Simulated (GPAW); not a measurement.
# N K ELNES/XANES of BN (P6_3mc) from DFT, part 4 of 4

How does the N K edge of BN (P6_3mc) move when the bonds are compressed or stretched?

GPAW 26.7.0; X-ray absorption from dipole matrix elements to empty bands, plane-wave PAW LDA.

So far. Step 8 (Spectrum with FCH, N atom 1): The scaled spectrum changes by 11 % r.m.s. The highest intensity below 16 eV goes from 5.2 eV (2.52) to 5.5 eV (2.39). Step 10 (Spectrum with FCH, N atom 1): Against the first run the r.m.s. difference is 11 %. The highest intensity below 16 eV goes from 5.2 eV (2.52) to 4.9 eV (2.65).

The database entry behind the starting cell has ideal inner coordinates that were not refined, so it need not match the best structure at ambient conditions.

### Step 12. Spectrum with FCH, N atom 1

Shorter bonds are expected to push antibonding states and scattering resonances up, and longer ones down; the cell is scaled to test that.

Changed against the first core-hole run: volume scale from 1 to 1.06.

xas.py

```python
import numpy as np
from ase import Atoms
from ase.parallel import parprint, paropen
from gpaw import GPAW, PW, FermiDirac, Mixer, MixerDif, setup_paths
from gpaw.test import gen
setup_paths.insert(0, '.')
gen('N', name='fch1s', xcname='LDA', corehole=(1, 0, 1), write_xml=True)
from gpaw.mpi import world
world.barrier()

atoms = Atoms('N8B8',
    cell=[[-1.29286906, -2.2393149, -4.28135424],
     [1.29286906, 2.2393149, -4.28135424],
     [5.17147624, 0, 0]],
    scaled_positions=[[0.22916667, 0.89583333, 0.83333333],
     [0.72916667, 0.39583333, 0.83333333],
     [0.22916667, 0.89583333, 0.33333333],
     [0.72916667, 0.39583333, 0.33333333],
     [0.64583333, 0.97916667, 0.16666667],
     [0.14583333, 0.47916667, 0.16666667],
     [0.64583333, 0.97916667, 0.66666667],
     [0.14583333, 0.47916667, 0.66666667],
     [0.41666667, 0.08333333, 0.83333333],
     [0.91666667, 0.58333333, 0.83333333],
     [0.41666667, 0.08333333, 0.33333333],
     [0.91666667, 0.58333333, 0.33333333],
     [0.83333333, 0.16666667, 0.16666667],
     [0.33333333, 0.66666667, 0.16666667],
     [0.83333333, 0.16666667, 0.66666667],
     [0.33333333, 0.66666667, 0.66666667]],
    pbc=True)
atoms.calc = calc = GPAW(legacy_gpaw=True, mode=PW(500, force_complex_dtype=True), xc='LDA', setups={0: 'fch1s'},
    kpts={'size': (5, 5, 5), 'gamma': True}, occupations=FermiDirac(0.02),
    charge=0, mixer=Mixer(0.1, 5, 50), maxiter=150,
    convergence={'density': 0.0001, 'eigenstates': 1e-6}, txt='scf.txt')
energy = atoms.get_potential_energy() + calc.get_reference_energy()
ef = calc.get_fermi_level()
out = dict(energy=energy, fermi=ef, forces=atoms.get_forces().tolist())
parprint(f'all-electron energy {energy:.4f} eV, Fermi level {ef:.4f} eV')
ev = np.array([[calc.get_eigenvalues(k, s) for k in range(len(calc.get_ibz_k_points()))] for s in range(calc.get_number_of_spins())])
out['homo'], out['lumo'], out['counts'] = ev[ev < ef].max(), ev[ev > ef].min(), sorted(set((ev < ef).sum((0, 2)).tolist()))
out['filled'] = (ev[:, 0] < ef).sum(1).tolist()

from ase.units import Ha
from gpaw.xas import dipole_matrix_elements
nb = int(calc.get_number_of_electrons() / 2) + 62
top, nb = nb, nb + 8 + nb // 12
nscf = calc.fixed_density(kpts={'size': (6, 6, 6), 'gamma': True}, nbands=nb,
    convergence={'bands': top, 'eigenstates': 5e-3}, maxiter=60, txt='nscf.txt')
cell = atoms.cell.array
ops = [cell.T @ U.T @ np.linalg.inv(cell.T) for U in nscf.wfs.kd.symmetry.op_scc]
filled = [32]  # bands filled in the ground state, by spin
E = np.arange(-6, 34, 0.1)
fwhm = np.interp(E, [4, 25], [0.9, 3.5])
Y, X, zero, highest = 0, 0, 1e9, 1e9
for spin in range(nscf.get_number_of_spins()):
    wfs = nscf.wfs
    mine = wfs.bd.get_slice()  # this rank's bands
    A = dipole_matrix_elements(wfs.setups[0])
    eps = np.zeros((wfs.kd.nibzkpts, nb))
    d = np.zeros((3, A.shape[1], wfs.kd.nibzkpts, nb), complex)
    for kpt in wfs.kpt_u:
        if kpt.s == spin and 0 in kpt.P_ani:
            eps[kpt.k, mine] = kpt.eps_n * Ha
            d[:, :, kpt.k, mine] = (kpt.weight * wfs.nspins / 2) ** 0.5 * np.inner(A, kpt.P_ani[0])
    world.sum(eps)
    world.sum(d)
    T = np.einsum('amkn,bmkn->abkn', d, d.conj()).real
    T = sum(np.einsum('ai,ijkn,bj->abkn', R, T, R) for R in ops) / len(ops)
    empty = np.ones_like(eps, bool) & (np.arange(nb) >= filled[spin])
    zero, highest = min(zero, eps[empty].min()), min(highest, eps[:, top - 1].min())
    lines = [(eps, T, empty)] if spin == 0 else lines + [(eps, T, empty)]
for eps, T, empty in lines:
    f = np.einsum('aakn->akn', T).reshape(3, -1)
    x = eps.ravel() - zero
    w = np.interp(x, E, fwhm) / 2.35482
    g = np.exp(-0.5 * ((E[:, None] - x) / w) ** 2) / (w * (2 * np.pi) ** 0.5)
    Y = Y + (f * empty.ravel()) @ g.T
    X = X + (f * ~empty.ravel()) @ g.T
out.update(E=E.round(2).tolist(), xas=Y.tolist(), xes=X.tolist(), zero=zero, valid=highest - zero, nk=len(eps), nb=nb)
for i in range(0, len(E), 10):
    parprint(f'{E[i]:7.2f}', *(f'{v:10.3e}' for v in Y[:, i]))
import json
with paropen('out.json', 'w') as f:
    json.dump(out, f)
```

Started as:

```bash
$ OMP_NUM_THREADS=1 mpirun -n 4 gpaw python xas.py
```

Numbers of over 12 decimals in the logs are rounded to 6 here.

Log:

```text
Input parameters:
  convergence: {density: 0.0001,
                eigenstates: 1e-06}
  kpts: {gamma: True,
         size: (5, 5, 5)}
  maxiter: 150
  mixer: {backend: pulay,
          beta: 0.1,
          method: separate,
          nmaxold: 5,
          weight: 50}
  mode: {ecut: 500.0,
         force_complex_dtype: True,
         name: pw}
  occupations: {fixmagmom: False,
                name: fermi-dirac,
[...]
*p    :     0.074148
*d    :     0.000000
--------------------------------

Diagonalizing with gridspacing h=0.050

state   all-electron     PAW
-------------------------------
2s:      -1.332146    -1.333594
2p:      -0.925852    -0.929974
*d:                   -0.063788
*f:                   -0.013854
-------------------------------
all-electron energy -16826.1351 eV, Fermi level 10.5113 eV
[...]
32.00  9.125e-05  8.997e-05  6.967e-05
  33.00  8.975e-05  9.000e-05  7.772e-05
[key lines of the parts left out:]
Converged after 18 iterations.
Dipole moment: (-0.559751, -1.290951, -10.184718) |e|*Ang
Free energy:   -174.965546
Fermi level: 10.51133
```

Elapsed: 3.8 min, on 4 MPI ranks of Arm Neoverse V1, shared host; peak memory 0.55 GiB; 15 min of CPU time.

| E (eV) | first run | this run |
| --- | --- | --- |
| -2.0 | 0.00 | 0.00 |
| -1.0 | 0.00 | 0.00 |
| 0.0 | 0.03 | 0.06 |
| 1.0 | 0.43 | 0.68 |
| 2.0 | 1.18 | 1.47 |
| 3.0 | 1.72 | 1.96 |
| 4.0 | 1.87 | 2.43 |
| 5.0 | 2.46 | 2.63 |
| 6.0 | 2.12 | 2.01 |
| 7.0 | 1.82 | 1.56 |
| 8.0 | 1.55 | 1.54 |
| 9.0 | 1.62 | 1.41 |
| 10.0 | 1.36 | 0.87 |
| 11.0 | 0.80 | 0.35 |
| 12.0 | 0.35 | 0.20 |
| 13.0 | 0.27 | 0.39 |
| 14.0 | 0.46 | 0.58 |
| 15.0 | 0.56 | 0.46 |
| 16.0 | 0.41 | 0.25 |
| 17.0 | 0.24 | 0.22 |
| 18.0 | 0.23 | 0.31 |
| 19.0 | 0.31 | 0.36 |
| 20.0 | 0.36 | 0.35 |
| 21.0 | 0.35 | 0.33 |

The scaled spectrum changes by 21 % r.m.s. A shift of -0.6 eV leaves 10 %. The highest intensity below 16 eV goes from 5.2 eV (2.52) to 4.6 eV (2.79).

The photon energy of the zero moves by +0.07 eV.

### Step 13. The volumes side by side

| volume | nearest distance (Å) | shift of the zero (eV) | maximum 1 (eV above own zero) | maximum 2 (eV above own zero) | maximum 3 (eV above own zero) |
| --- | --- | --- | --- | --- | --- |
| 0.94 | 1.524 | -0.10 | 5.8 | 9.8 | 15.7 |
| 0.97 | 1.540 | -0.05 | 5.5 | 9.4 | 15.3 |
| 1 | 1.555 | +0.00 | 5.2 | 9.0 | 14.9 |
| 1.03 | 1.571 | +0.05 | 4.9 | 8.6 | 14.5 |
| 1.06 | 1.586 | +0.07 | 4.6 | 8.3 | 14.1 |

The curves, each shifted by its zero's change so that they share one photon-energy axis, counted from the zero at V × 1:

| E (eV) | V × 0.94 | V × 0.97 | V × 1 | V × 1.03 | V × 1.06 |
| --- | --- | --- | --- | --- | --- |
| -2.0 | 0.00 | 0.00 | 0.00 | 0.00 | 0.00 |
| -1.0 | 0.00 | 0.00 | 0.00 | 0.00 | 0.00 |
| 0.0 | 0.03 | 0.03 | 0.03 | 0.04 | 0.05 |
| 1.0 | 0.28 | 0.35 | 0.43 | 0.52 | 0.62 |
| 2.0 | 0.95 | 1.07 | 1.18 | 1.29 | 1.42 |
| 3.0 | 1.45 | 1.60 | 1.72 | 1.83 | 1.94 |
| 4.0 | 1.58 | 1.70 | 1.87 | 2.09 | 2.38 |
| 5.0 | 1.85 | 2.17 | 2.46 | 2.65 | 2.68 |
| 6.0 | 2.18 | 2.16 | 2.12 | 2.08 | 2.04 |
| 7.0 | 1.83 | 1.86 | 1.82 | 1.72 | 1.59 |
| 8.0 | 1.62 | 1.59 | 1.55 | 1.53 | 1.53 |
| 9.0 | 1.60 | 1.64 | 1.62 | 1.56 | 1.44 |
| 10.0 | 1.65 | 1.54 | 1.36 | 1.15 | 0.91 |
| 11.0 | 1.29 | 1.06 | 0.80 | 0.57 | 0.38 |
| 12.0 | 0.76 | 0.53 | 0.35 | 0.25 | 0.20 |
| 13.0 | 0.38 | 0.29 | 0.27 | 0.30 | 0.37 |
| 14.0 | 0.34 | 0.39 | 0.46 | 0.53 | 0.58 |
| 15.0 | 0.50 | 0.55 | 0.56 | 0.54 | 0.48 |
| 16.0 | 0.53 | 0.48 | 0.41 | 0.33 | 0.26 |
| 17.0 | 0.37 | 0.29 | 0.24 | 0.21 | 0.21 |
| 18.0 | 0.23 | 0.21 | 0.23 | 0.26 | 0.30 |
| 19.0 | 0.24 | 0.27 | 0.31 | 0.35 | 0.36 |
| 20.0 | 0.32 | 0.35 | 0.36 | 0.36 | 0.35 |

### Step 14. What came out

* absorber and edge: N K, atom 1 of the ground-state input (counted from 1)
* surroundings: 3 B at 1.56 Å and 1 B at 1.57 Å (tetrahedral, site symmetry 3m)
* highest intensity below 16 eV: 5.2 eV above the zero, height 2.52
* photon energy of the zero, with the added terms: 398.1 eV (raw 405.9 eV; LDA puts this hole about 4 eV below PBE, itself good to a few eV)

From V × 0.94 to V × 1.06 the nearest distance grows by 0.062 Å and the zero moves by +0.18 eV. Above their own zero, the maxima move from 5.8 to 4.6 eV, from 9.8 to 8.3 eV and from 15.7 to 14.1 eV. The N K edge of atom 1, with 3 B at 1.56 Å and 1 B at 1.57 Å (tetrahedral, site symmetry 3m), has its highest intensity of the first 16 eV at 5.2 eV above the zero, near 403 eV in photon energy (LDA puts this hole about 4 eV below PBE, itself good to a few eV), 2.5 times the mean level of the first 20 eV (Gaussian full width 0.9 eV up to 4 eV, rising linearly to 3.5 eV at 25 eV). At the N K edge of atom 1 polarisation matters most near 5.8 eV, where the curves differ by 1.0 on this scale. The holes are only 4.9 Å apart, so the shape is probably not converged with cell size; no larger cell was run here. The mesh is coarse (0.27 Å⁻¹ between points), so small maxima may be mesh ripples. Lifetime broadening is put in by hand, and intensities beyond about 20 eV depend on it and on the partial waves; weight that the partial waves miss at high energy is lost. The structure is a published determination, not relaxed.

[Banner, clock and machine lines of the logs are left out without a mark of their own.]

[Logs are printed without paths, hosts, clocks, repeated set-up lines and the standing remarks that a program may print on its own settings, such as how far it seeks lower states.]

[Hosts, paths, dates, database ids (printed as entryN), source tags and the programs' standing remarks are cut or masked in the printed files.]

[Lists of maxima count a maximum above −3 eV only where it reaches 4 % of the highest in the window and stands out from its surroundings by 2 % of it (1.5 % where it reaches 55 %); shoulders and weaker maxima are passed over, and of the rest the first, up to two pre-edge ones and the few strongest are named.]
